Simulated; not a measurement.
# LiBH4 (P6_3mc): the dielectric response by several routes

How strongly does LiBH4 (P6_3mc) screen? Routes: perturbation theory and the RPA step of G0W0.

Program: an electronic-structure code. Level of theory: linear response on PBE, plane waves, PAW. Results are calculated unless marked as measured.

## 1. The structure

Symmetry: P6_3mc, No. 186, hexagonal system. Conventional cell: a = 4.203 Å, b = 4.203 Å, c = 7.420 Å, α = 90.00°, β = 90.00°, γ = 120.00°. Nearest to Li lie 7 H at 1.91 to 2.11 Å and 3 B at 2.50 Å. Nearest to B lie 4 H at 1.22 Å and 3 Li at 2.50 Å. Nearest to H lie 1 B at 1.22 Å and 1 Li at 1.91 Å. Nearest to H lie 1 B at 1.22 Å. Farther neighbours are not listed.

The cell and positions are those that the Materials Project relaxed with its own functionals (PBE, PBE+U or r2SCAN), kept fixed. The default PAW set here is soft_2. Its files were made with PBE.

## 2. Response to a homogeneous field

The response to a uniform field gives ε∞, a yardstick for the screening that GW builds on its mesh.

This step: dielectric response by perturbation theory, PBE, plane waves, PAW.

File input.yaml:

```yaml
crystal:
  lattice:
    - [4.2027826574, 0.0, 0.0]
    - [-2.1013913287, 3.6397165479, 0.0]
    - [0.0, 0.0, 7.42011763]
  atoms:
    - { symbol: Li, position: [0.33333333, 0.66666667, 0.11395377] }
    - { symbol: Li, position: [0.66666667, 0.33333333, 0.61395377] }
    - { symbol: B, position: [0.33333333, 0.66666667, 0.53559728] }
    - { symbol: B, position: [0.66666667, 0.33333333, 0.03559728] }
    - { symbol: H, position: [0.33333333, 0.66666667, 0.3712784] }
    - { symbol: H, position: [0.66666667, 0.33333333, 0.8712784] }
    - { symbol: H, position: [0.17516141, 0.35032282, 0.59138218] }
    - { symbol: H, position: [0.64967718, 0.82483859, 0.59138218] }
    - { symbol: H, position: [0.17516141, 0.82483859, 0.59138218] }
    - { symbol: H, position: [0.82483859, 0.64967718, 0.09138218] }
    - { symbol: H, position: [0.35032282, 0.17516141, 0.09138218] }
    - { symbol: H, position: [0.82483859, 0.17516141, 0.09138218] }
kpoints:
  mp_grid: { grid: [6, 6, 4] }
hamiltonian:
  xc: pbe
scf:
  occupations: { method: fixed }
dielectric: {}
```

Command:

```
> dft run input.yaml --threads 3 --pin off --max-ram 64512MiB --backend cuda --events-out ev --progress --plain --runs-dir out --devices 1 --max-vram 24GiB  # rebuilt from the run's record
```

Numbers of over 12 decimals in the logs are rounded to 6 here.

The program printed:

```text
GPUs: using 1 of 1 available (devices: 1).
Engine: dft, x86_64-unknown-linux-gnu
Pseudopotentials: kind: paw
Pseudopotential: Li, paw, valence charge 3, recommended cutoff 420 eV (normal), Li.paw
Pseudopotential: B, paw, valence charge 3, recommended cutoff 420 eV (normal), B.paw
Pseudopotential: H, paw, valence charge 1, recommended cutoff 420 eV (normal), H.paw
Functional definition: PBE
  parameter kappa = 0.804
  parameter beta = 0.066725
  exchange = pbe_x(kappa = kappa, mu = beta*pi^2/3)
  correlation = pbe_c(beta = beta)
device memory: the entry about to start is reckoned to put 1.9 GiB on a device that reports 71.1 GiB free (of which the cap on the GPU budget leaves the run 24.0 GiB)
GPU FFT provider: cuFFT
GPU libraries: cuBLAS 13.8.2, cuFFT 12.4.0, cuSOLVER 12.3.4
Crystal: 12 atoms, lattice volume = 113.505 Å³
Basis set: ecut = 420 eV, 2191 PW (Γ), exchange–correlation on 60×60×100 points (8 copies of the dense FFT grid, shifted against one another)
Bands: 22, of which v1, the nominal top of the filled ones, is band 10 counted from 1 (9 counted from 0)
Symmetry: 12 space group operations
k-points: 47 of 144 (irreducible under 2 space group operations, time reversal used)
Non-local potential: Li, projectors of the file, l = 0: 3, l = 1: 2, l = 2: 1
Non-local potential: B, projectors of the file, l = 0: 2, l = 1: 2, l = 2: 1
Non-local potential: H, projectors of the file, l = 0: 2, l = 1: 1
PAW form: soft (Blöchl's): semilocal exchange-correlation on the pseudo side does not see the compensation charge
PAW one-centre angular grid: Li, 110 points (default); XC on 64 Gauss nodes
PAW one-centre angular grid: B, 110 points (default); XC on 64 Gauss nodes
PAW one-centre angular grid: H, 110 points (default); XC on 64 Gauss nodes
Initial density: superposition of atomic densities (neutral atoms: chi_scale 0, normalization atom), corrected by the library's trained network
Initial wavefunctions: pseudopotential atomic-orbital guess
GPU buffer pool allocated for 45000 grid points (all kernels)
GPU transforms: local potential and band sums: pruned to the plane-wave sphere, on 30×30×50
Functional: x = pbe(κ = 0.804, μ = 0.219515), c = pbe(β = 0.066725)
SCF iter   1: F=—  HF=-851.887186 eV  |F-HF|=—  |Δ(HF+E_count)|=         —  Δρ=1.71e-3  dr2=3.26e-3  ethr=1.77e-3  ⟨swp⟩=4.8  Hψ=4566  notcnv=0  defer=447
preconditioner: auto → Resta (q_TF=auto, 2.043 Å⁻¹)  ε∞=2.3  [insulator: Δε(μ)=6.797 eV  Ē_g=12.394 eV  n_scr=22 (ndim 8)  ℏωp=13.9 eV  f_vac=0.091  ε∞_Penn≈2.3]
SCF iter   2: F=—  HF=-851.887634 eV  |F-HF|=—  |Δ(HF+E_count)|=   4.48e-4  Δρ=9.95e-4  dr2=9.92e-4  ethr=1.63e-5  ⟨swp⟩=2.0  Hψ=1507  notcnv=0  defer=467
SCF iter   3: F=—  HF=-851.888689 eV  |F-HF|=—  |Δ(HF+E_count)|=   1.06e-3  Δρ=1.42e-4  dr2=2.66e-5  ethr=4.96e-6  ⟨swp⟩=2.0  Hψ=1273  notcnv=0  defer=467
SCF iter   4: F=—  HF=-851.888732 eV  |F-HF|=—  |Δ(HF+E_count)|=   4.29e-5  Δρ=4.76e-5  dr2=2.34e-6  ethr=1.33e-7  ⟨swp⟩=2.0  Hψ=1273  notcnv=0  defer=413
SCF iter   5: F=—  HF=-851.888784 eV  |F-HF|=—  |Δ(HF+E_count)|=   5.19e-5  Δρ=7.48e-6  dr2=5.90e-8  ethr=1.17e-8  ⟨swp⟩=2.0  Hψ=1269  notcnv=0  defer=294
SCF iter   6: F=—  HF=-851.888784 eV  |F-HF|=—  |Δ(HF+E_count)|=   5.15e-8  Δρ=1.51e-6  dr2=3.36e-9  ethr=2.95e-10  ⟨swp⟩=2.0  Hψ=1155  notcnv=0  defer=300
SCF iter   7: F=—  HF=-851.888784 eV  |F-HF|=—  |Δ(HF+E_count)|=   1.01e-8  Δρ=4.15e-7  dr2=2.23e-10  ethr=1.68e-11  ⟨swp⟩=2.0  Hψ=1178  notcnv=0  defer=304
SCF iter   8: F=-851.888784 eV  HF=-851.888784 eV  |F-HF|=3.87e-12  |Δ(HF+E_count)|=  3.63e-10  Δρ=5.35e-8  dr2=4.05e-12  ethr=1.00e-12  ⟨swp⟩=8.1  Hψ=5306  notcnv=0
SCF 1 converged in 8 iterations: F = -851.888784 eV  dr2 = 4.05e-12
  greatest PAW one-centre occupation: 1.000 electrons in one spin orbital (limit 2), on the Li atom at site 1 (counted from 0), in its partial waves of l = 0
the response reads at least the filled bands of the reference SCF and the lowest empty band at each k-point, and that SCF's band table does not vouch for those bands. The notice of the band table in this run's record says why
device memory: the entry about to start is reckoned to put 0.1 GiB on a device that reports 71.2 GiB free (of which the cap on the GPU budget leaves the run 24.0 GiB)
device memory: the entry about to start is reckoned to put 1.3 GiB on a device that reports 71.1 GiB free (of which the cap on the GPU budget leaves the run 24.0 GiB)
DFPT response loops at Γ: preconditioner auto → none (the input reference at scf.mixing.eps_inf says where Resta's filter doesn't serve); β = 0.50; Broyden in place of MSR1
SCF converged after 8 iterations
Free energy (F): -851.888784 eV
Harris-Foulkes:  -851.888784 eV  (|F-HF|=3.87e-12)
Internal energy: -851.888784 eV  (E = F + TS)
E sigma→0 (E₀):  -851.888784 eV
Fermi energy:    -2.924698 eV
--- Per-component energies (eV) ---
  E_band       = -266.192973
  E_kinetic    = 254.360595
  E_local      = -623.585100  (includes V_loc(G=0)·N_el)
  E_nonlocal   = -30.703000
  E_hartree    = 184.313629
  E_xc         = -159.070128
  E_vxc        = -198.221120  (∫ρ·V_xc dr)
  E_paw        = -203.955830  (= ΣΔE_a)
  E_vpaw       = -36.661059  (= ΣTr[D̂ρ^β])
  E_aug_tail   = -0.010565  (compensation charges beyond the density's cutoff)
  E_ewald      = -273.238385
  E_smearing   = -0.000000  (= −TS)
  E_closure    = 0.000000  (closes the sum)
  Σ components = -851.888784   (vs F -851.888784, Δ=0.00e0)
--- Band table (eV; the first three rows and the last of 47) ---
  k-point 0: bands = [... 6 lower, -2.9469, -2.9469, -2.9247, -2.9247, 4.0044, 4.7128, 5.3721, 5.4455, ... 8 higher]
  k-point 1: bands = [... 6 lower, -2.9433, -2.9433, -2.9276, -2.9276, 4.2208, 4.6942, 5.3870, 5.4549, ... 8 higher]
  k-point 2: bands = [... 6 lower, -2.9352, -2.9352, -2.9352, -2.9352, 4.5719, 4.5719, 5.5106, 5.5106, ... 8 higher]
  k-point 46: bands = [... 6 lower, -3.8981, -3.6520, -3.4239, -3.2188, 4.2583, 4.7788, 5.6773, 6.1677, ... 8 higher]
--- Dielectric response (ions clamped): 2 representative field directions + reference, on 47 of 144 k-points (Σ response iterations 15) ---
  k mesh reduced under 2 symmetry operations, with k and −k counted as one. Each operation leaves every solved perturbation unchanged. A smaller set is not considered because the run solves the response to a homogeneous field
  ε∞ (high-frequency dielectric tensor):
        2.433097     0.000000     0.000000
        0.000000     2.433097    -0.000000
        0.000000     0.000000     2.306275
  Born effective charges Z* (e; rows j = field, columns β = displacement):
    site 0:
         1.11882    0.00000    0.00000
        -0.00000    1.11882    0.00000
         0.00000    0.00000    0.97907
    site 1:
         1.11882    0.00000    0.00000
        -0.00000    1.11882    0.00000
         0.00000    0.00000    0.97907
    site 2:
        -0.03089    0.00000    0.00000
        -0.00000   -0.03089    0.00000
         0.00000    0.00000    0.36866
    site 3:
        -0.03089    0.00000    0.00000
        -0.00000   -0.03089    0.00000
         0.00000    0.00000    0.36866
    site 4:
        -0.15465    0.00000   -0.00000
         0.00000   -0.15465    0.00000
        -0.00000    0.00000   -0.78615
    site 5:
        -0.15465    0.00000   -0.00000
         0.00000   -0.15465    0.00000
        -0.00000    0.00000   -0.78615
    site 6:
        -0.19456    0.00000   -0.00000
         0.00000   -0.42763    0.13293
        -0.00000    0.12429   -0.18719
    site 7:
        -0.36936   -0.10092   -0.11512
        -0.10092   -0.25283   -0.06646
        -0.10764   -0.06215   -0.18719
    site 8:
        -0.36936    0.10092    0.11512
         0.10092   -0.25283   -0.06646
         0.10764   -0.06215   -0.18719
    site 9:
        -0.19456   -0.00000   -0.00000
        -0.00000   -0.42763   -0.13293
        -0.00000   -0.12429   -0.18719
    site 10:
        -0.36936   -0.10092    0.11512
        -0.10092   -0.25283    0.06646
         0.10764    0.06215   -0.18719
    site 11:
        -0.36936    0.10092   -0.11512
         0.10092   -0.25283    0.06646
        -0.10764    0.06215   -0.18719
  Z* charge neutrality: 2.563e-5 e pre-enforcement
  k-mesh period / interband length: 25.2 Å / 1.16 Å = 21.66 at k = (0.0000, 0.0000, 0.0000), direct gap 6.929 eV — 14 or more, which is no proof of convergence
```

Run time: 7 s. Hardware: 1 × NVIDIA H100 80GB HBM3 (shared by 3 runs) with 3 threads of AMD EPYC 7R13 (Zen 3), shared host; peak memory 1.2 GiB.

One over ε∞ averages 0.42, above the quarter of exact exchange in PBE0, which should therefore fall short.

High-frequency dielectric tensor:

```
2.43 0.00 0.00
0.00 2.43 0.00
0.00 0.00 2.31
```

Born effective charge (e), principal values of the symmetric part by kind of site:

| atom | atoms with these values | low | middle | high | mean |
| --- | --- | --- | --- | --- | --- |
| Li1 | 2 | 0.98 | 1.12 | 1.12 | 1.07 |
| B3 | 2 | -0.03 | -0.03 | 0.37 | 0.10 |
| H5 | 2 | -0.79 | -0.15 | -0.15 | -0.37 |
| H7 | 6 | -0.48 | -0.19 | -0.13 | -0.27 |

In full for H7:

```
-0.19  0.00  0.00
 0.00 -0.43  0.13
 0.00  0.12 -0.19
```

## 3. RPA screening from the G0W0 run

Now the one-shot GW correction: screening in the RPA, then the self-energy of the levels asked for.

This step: G0W0 on PBE, plane waves, PAW.

Changes to input.yaml since step 2:

```diff
@@ -19,3 +19,3 @@
 kpoints:
-  mp_grid: { grid: [6, 6, 4] }
+  mp_grid: { grid: [6, 6, 2] }
 hamiltonian:
@@ -24,2 +24,7 @@
   occupations: { method: fixed }
-dielectric: {}
+gw:
+  n_empty_bands: 473
+  ecut_chi: 150.0
+  qp_bands: [v4, c4]
+  qp_kpoints: band_edges
+  screening: { model: contour_deformation }
```

The program printed:

```text
GPUs: using 1 of 1 available (devices: 1).
[...]
GPU FFT provider: cuFFT
GPU libraries: cuBLAS 13.8.2, cuFFT 12.4.0, cuSOLVER 12.3.4
Crystal: 12 atoms, lattice volume = 113.505 Å³
Basis set: ecut = 420 eV, 2191 PW (Γ)
Bands: 22, of which v1, the nominal top of the filled ones, is band 10 counted from 1 (9 counted from 0)
[... 1 set-up line as in the run before ...]
[...]
k-points: 14 of 72
[...]
0    14      5.4454    -3.7017    -3.3878    -8.3007  0.8474     6.6691     6.6565  root
[...]
13    11      4.8545    -2.8191    -3.1455    -6.8184  0.8540     5.7144     5.7083  root
    13    12      4.8545    -2.8191    -3.1455    -6.8184  0.8540     5.7144     5.7083  root
    13    13      5.6554    -3.2069    -3.3268    -7.4501  0.8468     6.5793     6.5718  root
    13    14      5.6554    -3.2069    -3.3268    -7.4501  0.8468     6.5793     6.5718  root
[key lines of the parts left out:]
SCF converged after 6 iterations
Free energy (F): -851.888757 eV
Fermi energy:    -2.924752 eV
```

Elapsed: 22 s, on 1 × NVIDIA H100 80GB HBM3 (shared by 3 runs) with 3 threads; peak memory 1.8 GiB.

Numbers from this step:

```yaml
bands_summed: 483
rpa_eps_infinity_on_this_mesh_eigenvalues: 2.135, 2.267, 2.267
plane_waves_in_the_screening_matrix: 489
g0w0_gap_on_the_mesh: 9.740 eV
k_of_the_valence_top: 0, 0, 0
k_of_the_conduction_bottom: 0, -0.5, 0
starting_gap_on_the_mesh: 6.831 eV
least_direct_g0w0_gap_on_the_computed_points: 9.971 eV
```

The gap on the mesh goes from 6.83 eV to 9.74 eV, a correction of +2.91 eV. Between the two edge states, bare exchange in place of the xc potential would open the gap by 7.98 eV, and correlation takes back 5.07 eV.

Mean over the mesh in bins of 0.25 1/Å. Table of static inverse dielectric function, diagonal by length of q+G:

length of q+G (Å⁻¹), static inverse dielectric function, diagonal and a bar from the least value:
```
     0.29      0.457 
     0.52      0.492 ##
     0.78      0.531 ####
     1.03      0.577 #######
     1.27      0.622 #########
     1.51      0.668 ############
     1.76      0.717 ###############
     2.01      0.760 #################
     2.25      0.799 ###################
     2.51      0.832 #####################
     2.76      0.858 #######################
     3.01      0.882 ########################
     3.25      0.901 #########################
     3.51      0.919 ##########################
     3.76      0.933 ###########################
     4.00      0.945 ###########################
     4.26      0.955 ############################
     4.51      0.963 ############################
     4.75      0.970 #############################
     5.00      0.975 #############################
     5.25      0.980 #############################
     5.50      0.984 ##############################
     5.75      0.987 ##############################
     6.00      0.990 ##############################
     6.20      0.992 ##############################
```

## 4. The values together

Times are wall times on 1 × NVIDIA H100 80GB HBM3 (shared by 3 runs) with 3 threads of AMD EPYC 7R13 (Zen 3), shared host, good to a factor of about two.

| method | mesh | ε∞, low | middle | high | mean | time |
| --- | --- | --- | --- | --- | --- | --- |
| perturbation theory (local fields and xc kernel) | 6×6×4 | 2.31 | 2.43 | 2.43 | 2.39 | 7 s |
| RPA with local fields, on the GW mesh | 6×6×2 | 2.13 | 2.27 | 2.27 | 2.22 | 22 s |

## 5. Results

```json
{
  "perturbation theory (local fields and xc kernel)": "2.31, 2.43, 2.43",
  "RPA with local fields, on the GW mesh": "2.13, 2.27, 2.27"
}
```

**Reading.** Mean Born effective charge: Li1 1.07, B3 0.10, H5 -0.37, H7 -0.27 e. The RPA values on the 6×6×2 mesh average 0.93 times those of perturbation theory (means 2.22 and 2.39). Without the xc kernel RPA should lie a little lower, as the mean does. PBE usually puts the gap too low, which tends to raise ε∞. Ions are clamped, so the lattice part of the static constant is not in these numbers.

[Paths, hosts, dates, memory and timing lines, banners, echoed tables and standing remarks are left out of the program output.]

[Logs are printed without paths, hosts, clocks, repeated set-up lines and the standing remarks that a program may print on its own settings, such as how far it seeks lower states.]

[Runs of the session that timed out or met a known fault of the program may be left out.]

[Cells called generated may have been cut or substituted from an entry of the Crystallography Open Database or the Materials Project.]

[Hosts, paths, dates, database ids (printed as entryN), source tags and the programs' standing remarks are cut or masked in the printed files.]
